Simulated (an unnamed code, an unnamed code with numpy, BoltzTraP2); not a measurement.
# Carriers in WN2, part 3 of 4

How do electrons and holes move in WN2? Find the band edges, their curvature and the transport coefficients against doping.

unnamed code; DFT LDA, scalar-relativistic, plane waves, PAW.

So far, gap on the ground-state mesh (eV): step 2 (a first look on a coarse mesh) 1.25; step 3 (relaxing cell and atoms) 1.26; step 4 (relaxing cell and atoms, k-mesh 12×12×8, smearing width 0.02 eV) 1.26. The relaxed cell has a = 2.878, c = 3.867 Å (conventional setting).

### Step 8. Locating the extrema

input.yaml reads:

```yaml
crystal:
  lattice:
    - [2.8778287656, 0.0, 0.0]
    - [-1.4389143828, 2.4922728187, 0.0]
    - [0.0, 0.0, 3.8672404181]
  atoms:
    - { symbol: W, position: [0.6666666667, 0.3333333333, 0.5] }
    - { symbol: "N", position: [0.0, 0.0, 0.8195116469] }
    - { symbol: "N", position: [0.0, 0.0, 0.1804883531] }
kpoints:
  mp_grid: { grid: [12, 12, 8] }
hamiltonian:
  xc: lda
scf:
  occupations: { method: gaussian, width: 0.01 }
  n_extra_bands: 9
output:
  eigenvalues: true
  eigenstates:
    kpoints:
      - [0.268042196, 0.268042196, -0.5]
      - [0.27606095, 0.264032819, -0.5]
      - [0.268042196, 0.27498664, -0.5]
      - [0.268042196, 0.268042196, -0.489224359]
      - [0.273712311, 0.270117602, -0.5]
      - [0.273712311, 0.260296675, -0.5]
      - [0.273712311, 0.265207138, -0.492380471]
      - [0.273712311, 0.265207138, -0.507619529]
      - [0.268042196, 0.27295266, -0.492380471]
      - [0.268042196, 0.27295266, -0.507619529]
      - [0.260023442, 0.272051573, -0.5]
      - [0.268042196, 0.261097751, -0.5]
      - [0.268042196, 0.268042196, -0.510775641]
      - [0.262372081, 0.26596679, -0.5]
      - [0.262372081, 0.275787717, -0.5]
      - [0.262372081, 0.270877253, -0.507619529]
      - [0.262372081, 0.270877253, -0.492380471]
      - [0.268042196, 0.263131732, -0.507619529]
      - [0.268042196, 0.263131732, -0.492380471]
checkpoint:
  read: start.run
  write: ck
  compress: false
  write_wavefunctions: false
  write_every: 100000
```

Run with:

```sh
$ dft run input.yaml --threads 2 --pin off --max-ram 5120MiB --backend cpu --events-out ev --progress --plain --runs-dir out
```

Numbers of over 12 decimals in the logs are rounded to 6 here.

The program printed:

```text
[...]
Crystal: 3 atoms, lattice volume = 27.737 Å³
Basis set: ecut = 420 eV, 529 PW (Γ)
Bands: 21, of which v1, the nominal top of the filled ones, is band 12 counted from 1 (11 counted from 0)
Symmetry: 12 space group operations
[...]
k-points: 95 of 1152 (time reversal used)
[...]
--- Band table (eV; the first three rows and the last of 95) ---
  k-point 0: bands = [... 8 lower, 11.8595, 15.9933, 15.9933, 16.8155, 19.4282, 19.4282, 21.7962, 22.5388, ... 5 higher]
  k-point 1: bands = [... 8 lower, 11.9468, 15.6305, 15.6305, 16.6959, 19.7674, 19.7674, 21.8559, 22.4920, ... 5 higher]
  k-point 2: bands = [... 8 lower, 12.2037, 14.8764, 14.8764, 16.2419, 20.3385, 20.3385, 22.1240, 22.4940, ... 5 higher]
  k-point 94: bands = [... 8 lower, 11.7624, 14.2798, 14.4047, 18.1669, 19.9319, 20.0732, 22.5254, 24.0445, ... 5 higher]
[key lines of the parts left out:]
SCF converged after 6 iterations
Free energy (F): -10879.195706 eV
Fermi energy:    18.796330 eV
```

It took 2.8 s on 2 threads of Arm Neoverse V2, shared host; peak memory 0.33 GiB; 5.4 s of CPU time.

### Step 9. Effective masses

Central differences along 13 directions give the curvature at each extremum. Two step lengths are used, which the caption names.

input.yaml, the sections that differ from step 8:

```yaml
output:
  eigenvalues: true
  eigenstates:
    kpoints:
      - [0.267878303, 0.267878303, -0.5]
      - [0.271542468, 0.26604622, -0.5]
      - [0.267878303, 0.271051563, -0.5]
      - [0.267878303, 0.267878303, -0.495076077]
      - [0.270469259, 0.268826659, -0.5]
      - [0.270469259, 0.264338991, -0.5]
      - [0.270469259, 0.266582825, -0.49651826]
      - [0.270469259, 0.266582825, -0.50348174]
      [... 204 more points cut here ...]
# crystal, kpoints, hamiltonian, scf, checkpoint: as in step 8
```

The program printed:

```text
[...]
Crystal: 3 atoms, lattice volume = 27.737 Å³
Basis set: ecut = 420 eV, 529 PW (Γ)
Bands: 21, of which v1, the nominal top of the filled ones, is band 12 counted from 1 (11 counted from 0)
Symmetry: 12 space group operations
[...]
k-points: 95 of 1152 (time reversal used)
[...]
SCF iter   6: F=-10879.195706 eV  HF=-10879.195706 eV  |F-HF|=1.82e-12  |Δ(HF+E_count)|=    0.00e0  Δρ=1.14e-7  dr2=2.42e-12  ethr=1.00e-12  ⟨swp⟩=1.0  Hψ=4370  notcnv=0
SCF 1 converged in 6 iterations: F = -10879.195706 eV  dr2 = 2.42e-12
[...]
SCF converged after 6 iterations
Free energy (F): -10879.195706 eV
[...]
Internal energy: -10879.195706 eV  (E = F + TS)
E sigma→0 (E₀):  -10879.195706 eV
Fermi energy:    18.796330 eV
[...]
--- Band table (eV; the first three rows and the last of 95) ---
  k-point 0: bands = [... 8 lower, 11.8595, 15.9933, 15.9933, 16.8155, 19.4282, 19.4282, 21.7962, 22.5388, ... 5 higher]
  k-point 1: bands = [... 8 lower, 11.9468, 15.6305, 15.6305, 16.6959, 19.7674, 19.7674, 21.8559, 22.4920, ... 5 higher]
  k-point 2: bands = [... 8 lower, 12.2037, 14.8764, 14.8764, 16.2419, 20.3385, 20.3385, 22.1240, 22.4940, ... 5 higher]
  k-point 94: bands = [... 8 lower, 11.7624, 14.2798, 14.4047, 18.1669, 19.9319, 20.0732, 22.5254, 24.0445, ... 5 higher]
```

The job ended after 6.3 s (2 threads; peak memory 0.33 GiB).

This step gave:

| Item | Value |
| --- | --- |
| gap | 1.225 eV |
| least direct gap at the extrema | 1.765 eV |

Principal masses from central differences at 0.008 and 0.03 1/Å; none where several bands meet, where no mass tensor could be fitted or where the gap at the point is too small for a parabola. Band extrema:

| band | point | k1 | k2 | k3 | valleys in the zone | degeneracy | E - E_VBM (eV) | direct gap there (eV) | m1 (m_e) | m2 (m_e) | m3 (m_e) | DOS mass of one valley (m_e) | conductivity mass (m_e) | non-parabolicity (1/eV) |
| --- | --- | --- | --- | --- | --- | --- | --- | --- | --- | --- | --- | --- | --- | --- |
| conduction | (0.27,0.27,-0.5) | 0.2679 | 0.2679 | -0.5 | 6 | 1 | 1.225 | 1.813 | 0.285 | 0.677 | 2 | 0.728 | 0.547 | - |
| conduction | Γ | 0 | 0 | 0 | 1 | 2 | 1.261 | 2.613 | - | - | - | - | - | - |
| conduction | K | 0.3333 | 0.3333 | 0 | 2 | 1 | 1.315 | 2.093 | 0.323 | 0.323 | 1.6 | 0.551 | 0.44 | - |
| valence | H | 0.3333 | 0.3333 | -0.5 | 2 | 1 | 0 | 1.765 | 0.321 | 0.489 | 0.489 | 0.425 | 0.416 | - |

Cartesian directions of the cell. Directional masses, by row:

| band | point | branch from the edge | offset from the edge (eV) | m along 100 (m_e) | m along 010 (m_e) | m along 001 (m_e) | m along 110 (m_e) | m along 101 (m_e) | m along 011 (m_e) | m along 111 (m_e) |
| --- | --- | --- | --- | --- | --- | --- | --- | --- | --- | --- |
| conduction | (0.27,0.27,-0.5) | 1 | 0 | 0.332 | 0.537 | 2.16 | 0.602 | 0.568 | 0.803 | 0.782 |
| conduction | Γ | 1 | 0 | 4.41 | 4.35 | 0.393 | 4.29 | 0.732 | 0.732 | 1.01 |
| conduction | Γ | 2 | 0 | 2.1 | 2.12 | 0.393 | 2.1 | 0.666 | 0.665 | 0.859 |
| conduction | K | 1 | 0 | 0.33 | 0.33 | 1.94 | 0.323 | 0.524 | 0.524 | 0.438 |
| valence | H | 1 | 0 | 0.489 | 0.489 | 0.321 | 0.489 | 0.388 | 0.388 | 0.416 |

The refined gap is 1.225 eV, 34 meV under the value on the ground-state mesh, which misses an extremum. Spin–orbit coupling is left out, and with these heavy atoms it can move the edges and change the masses.

### Step 10. Transport from the interpolated bands

The bands are interpolated by star functions and summed on a fine mesh. With rigid bands and one relaxation time τ, the Seebeck coefficient is free of τ and the conductivities scale with it.

This step: DFT LDA, scalar-relativistic, plane waves, PAW (unnamed code with numpy post-processing).

Numbers from this step:

```yaml
hole_density_of_states_mass_at_300_k: 0.685 m_e, all valleys
electron_density_of_states_mass_at_300_k: 2.58 m_e, all valleys; rough where light
gap_used: 1.225 eV
```

Rigid bands, constant relaxation time; rows that the mesh does not resolve are left out; y agrees with x. Transport, by row, the first 40 of 48 rows:

| T (K) | doping (cm^-3, + holes) | mu - E_VBM (eV) | S x (uV/K) | S z (uV/K) | sigma/tau x (1/(Ω m s)) | sigma/tau z (1/(Ω m s)) | kappa_e/tau x (W/(m K s)) | kappa_e/tau z (W/(m K s)) | S² sigma/tau x (W/(m K² s)) | S² sigma/tau z (W/(m K² s)) | R_H, B along z (cm³/C) | Lorenz number (1e-8 V²/K²) | conductivity mass (m_e) | minority/majority carriers | mean S with tau ~ 1/DOS (uV/K) |
| --- | --- | --- | --- | --- | --- | --- | --- | --- | --- | --- | --- | --- | --- | --- | --- |
| 300 | -1.00e21 | 1.337 | -94.1 | -103.4 | 4.52e19 | 3.92e19 | 2.99e14 | 2.45e14 | 4.00e11 | 4.19e11 | -0.00735 | 2.17 | 0.653 | 5.00e-25 | -62.6 |
| 300 | -3.00e20 | 1.271 | -160.3 | -191.6 | 1.49e19 | 1.08e19 | 9.30e13 | 6.39e13 | 3.84e11 | 3.97e11 | -0.0231 | 2.05 | 0.624 | 2.10e-23 | -114.6 |
| 300 | -1.00e20 | 1.231 | -238.1 | -282.7 | 5.28e18 | 3.31e18 | 3.15e13 | 1.99e13 | 2.99e11 | 2.65e11 | -0.0664 | 1.99 | 0.609 | 3.00e-22 | -184 |
| 300 | -3.00e19 | 1.195 | -334.9 | -385 | 1.63e18 | 9.50e17 | 9.46e12 | 5.80e12 | 1.82e11 | 1.41e11 | -0.217 | 1.96 | 0.603 | 4.00e-21 | -277.5 |
| 300 | -1.00e19 | 1.165 | -427.4 | -479.2 | 5.46e17 | 3.12e17 | 3.15e12 | 1.92e12 | 9.98e10 | 7.17e10 | -0.646 | 1.95 | 0.602 | 3.80e-20 | -369.1 |
| 300 | -3.00e18 | 1.134 | -530.4 | -582.8 | 1.64e17 | 9.32e16 | 9.46e11 | 5.74e11 | 4.62e10 | 3.16e10 | -2.15 | 1.95 | 0.601 | 4.30e-19 | -471.8 |
| 300 | -1.00e18 | 1.105 | -624.9 | -677.4 | 5.48e16 | 3.10e16 | 3.15e11 | 1.91e11 | 2.14e10 | 1.42e10 | -6.44 | 1.95 | 0.601 | 3.90e-18 | -566.2 |
| 300 | -1.00e17 | 1.046 | -823.2 | -875.8 | 5.48e15 | 3.10e15 | 3.15e10 | 1.91e10 | 3.72e9 | 2.38e9 | -64.4 | 1.95 | 0.601 | 3.90e-16 | -764.4 |
| 300 | 1.00e17 | 0.1281 | 642.3 | 639.9 | 5.69e15 | 8.34e15 | 3.16e10 | 4.54e10 | 2.35e9 | 3.42e9 | 62.3 | 1.84 | 0.429 | 3.90e-16 | 595.1 |
| 300 | 1.00e18 | 0.068 | 444.4 | 442 | 5.69e16 | 8.34e16 | 3.17e11 | 4.55e11 | 1.12e10 | 1.63e10 | 6.23 | 1.84 | 0.429 | 3.80e-18 | 397.4 |
| 300 | 3.00e18 | 0.0383 | 350.9 | 348.4 | 1.70e17 | 2.50e17 | 9.57e11 | 1.37e12 | 2.10e10 | 3.03e10 | 2.08 | 1.85 | 0.429 | 4.00e-19 | 304.4 |
| 300 | 1.00e19 | 0.0028 | 250.9 | 248.3 | 5.67e17 | 8.29e17 | 3.24e12 | 4.66e12 | 3.57e10 | 5.11e10 | 0.624 | 1.89 | 0.43 | 3.00e-20 | 206.2 |
| 300 | 3.00e19 | -0.0378 | 166.2 | 163.6 | 1.70e18 | 2.46e18 | 1.01e13 | 1.45e13 | 4.69e10 | 6.58e10 | 0.208 | 1.98 | 0.433 | 2.10e-21 | 125.7 |
| 300 | 1.00e20 | -0.1079 | 90.3 | 88.4 | 5.56e18 | 7.91e18 | 3.62e13 | 5.13e13 | 4.53e10 | 6.18e10 | 0.0624 | 2.17 | 0.444 | 4.20e-23 | 59.2 |
| 300 | 3.00e20 | -0.2265 | 46 | 45 | 1.57e19 | 2.18e19 | 1.10e14 | 1.53e14 | 3.33e10 | 4.42e10 | 0.0208 | 2.34 | 0.476 | 1.40e-25 | 25.2 |
| 300 | 1.00e21 | -0.4697 | 21.8 | 21.7 | 4.43e19 | 6.04e19 | 3.20e14 | 4.37e14 | 2.10e10 | 2.85e10 | 0.00617 | 2.41 | 0.567 | 3.50e-30 | 6.3 |
| 600 | -1.00e21 | 1.314 | -161 | -167.8 | 4.37e19 | 3.79e19 | 5.19e14 | 4.16e14 | 1.13e12 | 1.07e12 | -0.00713 | 1.93 | 0.675 | 3.80e-13 | -116.4 |
| 600 | -3.00e20 | 1.226 | -249.2 | -265.7 | 1.37e19 | 1.12e19 | 1.58e14 | 1.18e14 | 8.53e11 | 7.88e11 | -0.0236 | 1.87 | 0.656 | 6.80e-12 | -197 |
| 600 | -1.00e20 | 1.162 | -338.1 | -359.1 | 4.67e18 | 3.67e18 | 5.31e13 | 3.85e13 | 5.34e11 | 4.73e11 | -0.0703 | 1.85 | 0.65 | 7.10e-11 | -282.7 |
| 600 | -3.00e19 | 1.097 | -439.6 | -462.5 | 1.41e18 | 1.09e18 | 1.60e13 | 1.15e13 | 2.73e11 | 2.34e11 | -0.233 | 1.85 | 0.647 | 8.40e-10 | -382.9 |
| 600 | -1.00e19 | 1.039 | -533.7 | -557.1 | 4.72e17 | 3.64e17 | 5.33e12 | 3.81e12 | 1.34e11 | 1.13e11 | -0.699 | 1.84 | 0.646 | 7.60e-9 | -476.6 |
| 600 | -3.00e18 | 0.9769 | -637.2 | -660.8 | 1.42e17 | 1.09e17 | 1.60e12 | 1.14e12 | 5.76e10 | 4.76e10 | -2.33 | 1.84 | 0.646 | 8.50e-8 | -580 |
| 600 | -1.00e18 | 0.92 | -731.8 | -755.4 | 4.73e16 | 3.63e16 | 5.33e11 | 3.81e11 | 2.53e10 | 2.07e10 | -6.99 | 1.84 | 0.646 | 7.70e-7 | -674.5 |
| 600 | -1.00e17 | 0.8009 | -929.9 | -953.4 | 4.73e15 | 3.63e15 | 5.49e10 | 4.03e10 | 4.09e9 | 3.30e9 | -69.9 | 1.91 | 0.646 | 7.70e-5 | -870.2 |
| 600 | 1.00e17 | 0.3111 | 732.6 | 729.6 | 5.54e15 | 7.94e15 | 6.20e10 | 8.65e10 | 2.97e9 | 4.23e9 | 62.4 | 1.84 | 0.444 | 7.70e-5 | 682.2 |
| 600 | 1.00e18 | 0.1917 | 534.5 | 531.4 | 5.54e16 | 7.94e16 | 6.07e11 | 8.56e11 | 1.58e10 | 2.24e10 | 6.25 | 1.81 | 0.445 | 7.60e-7 | 484.1 |
| 600 | 3.00e18 | 0.134 | 440.3 | 437.1 | 1.66e17 | 2.38e17 | 1.82e12 | 2.57e12 | 3.22e10 | 4.55e10 | 2.08 | 1.82 | 0.445 | 8.30e-8 | 390 |
| 600 | 1.00e19 | 0.0687 | 337.9 | 334.8 | 5.53e17 | 7.90e17 | 6.11e12 | 8.61e12 | 6.31e10 | 8.86e10 | 0.625 | 1.83 | 0.446 | 7.10e-9 | 288.3 |
| 600 | 3.00e19 | 0.0034 | 246.9 | 244 | 1.65e18 | 2.35e18 | 1.86e13 | 2.62e13 | 1.01e11 | 1.40e11 | 0.208 | 1.87 | 0.449 | 6.70e-10 | 199.1 |
| 600 | 1.00e20 | -0.0873 | 155.3 | 152.8 | 5.41e18 | 7.62e18 | 6.43e13 | 9.00e13 | 1.30e11 | 1.78e11 | 0.0625 | 1.97 | 0.458 | 3.50e-11 | 112.3 |
| 600 | 3.00e20 | -0.2158 | 88.5 | 86.8 | 1.54e19 | 2.13e19 | 1.99e14 | 2.76e14 | 1.21e11 | 1.61e11 | 0.0208 | 2.16 | 0.487 | 9.60e-13 | 52.5 |
| 600 | 1.00e21 | -0.4626 | 43.5 | 43.6 | 4.37e19 | 5.96e19 | 6.13e14 | 8.42e14 | 8.28e10 | 1.13e11 | 0.00618 | 2.35 | 0.575 | 2.40e-15 | 13.7 |
| 900 | -1.00e21 | 1.276 | -206.6 | -208.7 | 4.16e19 | 3.60e19 | 6.81e14 | 5.35e14 | 1.78e12 | 1.57e12 | -0.00678 | 1.77 | 0.709 | 5.60e-9 | -157 |
| 900 | -3.00e20 | 1.163 | -302.4 | -309.2 | 1.29e19 | 1.09e19 | 2.06e14 | 1.57e14 | 1.18e12 | 1.04e12 | -0.0229 | 1.73 | 0.693 | 8.00e-8 | -248.7 |
| 900 | -1.00e20 | 1.072 | -394.4 | -403 | 4.33e18 | 3.62e18 | 6.91e13 | 5.20e13 | 6.74e11 | 5.88e11 | -0.069 | 1.72 | 0.688 | 7.70e-7 | -339.1 |
| 900 | -3.00e19 | 0.9763 | -497.1 | -506.5 | 1.30e18 | 1.08e18 | 2.08e13 | 1.56e13 | 3.22e11 | 2.78e11 | -0.23 | 1.72 | 0.687 | 8.80e-6 | -441.1 |
| 900 | -1.00e19 | 0.8905 | -591.4 | -600.8 | 4.36e17 | 3.62e17 | 7.05e12 | 5.36e12 | 1.52e11 | 1.30e11 | -0.69 | 1.75 | 0.686 | 8.00e-5 | -533.4 |
| 900 | -3.00e18 | 0.797 | -693.2 | -701.4 | 1.31e17 | 1.09e17 | 2.49e12 | 2.14e12 | 6.29e10 | 5.35e10 | -2.29 | 2.14 | 0.685 | 8.90e-4 | -615.4 |
| 900 | -1.00e18 | 0.7123 | -771.9 | -769.6 | 4.43e16 | 3.70e16 | 1.93e12 | 2.26e12 | 2.64e10 | 2.19e10 | -6.64 | 5.4 | 0.678 | 0.0079 | -543.7 |
| 900 | -1.00e17 | 0.5659 | -418.9 | -208.1 | 9.46e15 | 9.49e15 | 5.87e12 | 6.87e12 | 1.66e9 | 4.11e8 | -11.8 | 72.8 | - | 0.34 | 530.1 |

Mean of the diagonal. The Seebeck coefficient by p-type doping:

| p-type doping (cm^-3) | 300 K (μV/K) | 600 K (μV/K) | 900 K (μV/K) |
| --- | --- | --- | --- |
| 1.0e17 | 642 | 732 | 401 |
| 1.0e18 | 444 | 534 | 576 |
| 3.0e18 | 350 | 439 | 491 |
| 1.0e19 | 250 | 337 | 389 |
| 3.0e19 | 165 | 246 | 297 |
| 1.0e20 | 89.7 | 154 | 200 |
| 3.0e20 | 45.6 | 87.9 | 124 |
| 1.0e21 | 21.7 | 43.6 | 65.9 |

Density of states against energy, zero at the valence-band maximum; read off at these points:

| energy (eV) | density of states (states/eV/cell) |
| --- | --- |
| -1.5 | 1.20 |
| -1.4 | 1.000 |
| -1.3 | 0.847 |
| -1.2 | 0.695 |
| -1.1 | 0.542 |
| -1.0 | 0.398 |
| -0.9 | 0.307 |
| -0.8 | 0.217 |
| -0.7 | 0.159 |
| -0.6 | 0.131 |
| -0.5 | 0.111 |
| -0.4 | 0.085 |
| -0.3 | 0.0760 |
| -0.2 | 0.053 |
| -0.1 | 0.035 |
| 0.0 | 0.004 |
| 0.1 | 0 |
| 0.2 | 0 |
| 0.3 | 0 |
| 0.4 | 0 |
| 0.5 | 0 |
| 0.6 | 0 |
| 0.7 | 0 |
| 0.8 | 0 |
| 0.9 | 0 |
| 1.0 | 0 |
| 1.1 | 0 |
| 1.2 | 0 |
| 1.3 | 0.3 |
| 1.4 | 0.544 |
| 1.5 | 0.719 |
| 1.6 | 0.958 |
| 1.7 | 1.18 |
| 1.8 | 1.18 |
| 1.9 | 1.35 |
| 2.0 | 1.50 |
| 2.1 | 1.92 |
| 2.2 | 2.19 |
| 2.3 | 1.94 |
| 2.4 | 2.01 |
| 2.5 | 2.03 |
| 2.6 | 1.76 |
| 2.7 | 1.57 |

The hot, lightly doped rows show conduction by both carriers. Its onset is set by the gap, which a semilocal level does not get right.

Settings: bands on 24×24×14 points, 3017 star functions (5 a point), sums on 132×132×88; no shift of the gap.

The thermal density-of-states mass of electrons, 2.6 mₑ, agrees with 2.4 mₑ from the curvature and the valley count.

(Part 3 of 4 ends here.)

[Launcher and loader lines and one remark on files are left out of these logs.]

[Logs are printed without paths, hosts, clocks, repeated set-up lines and the standing remarks that a program may print on its own settings, such as how far it seeks lower states.]

[Hosts, paths, dates, database ids (printed as entryN), source tags and the programs' standing remarks are cut or masked in the printed files.]
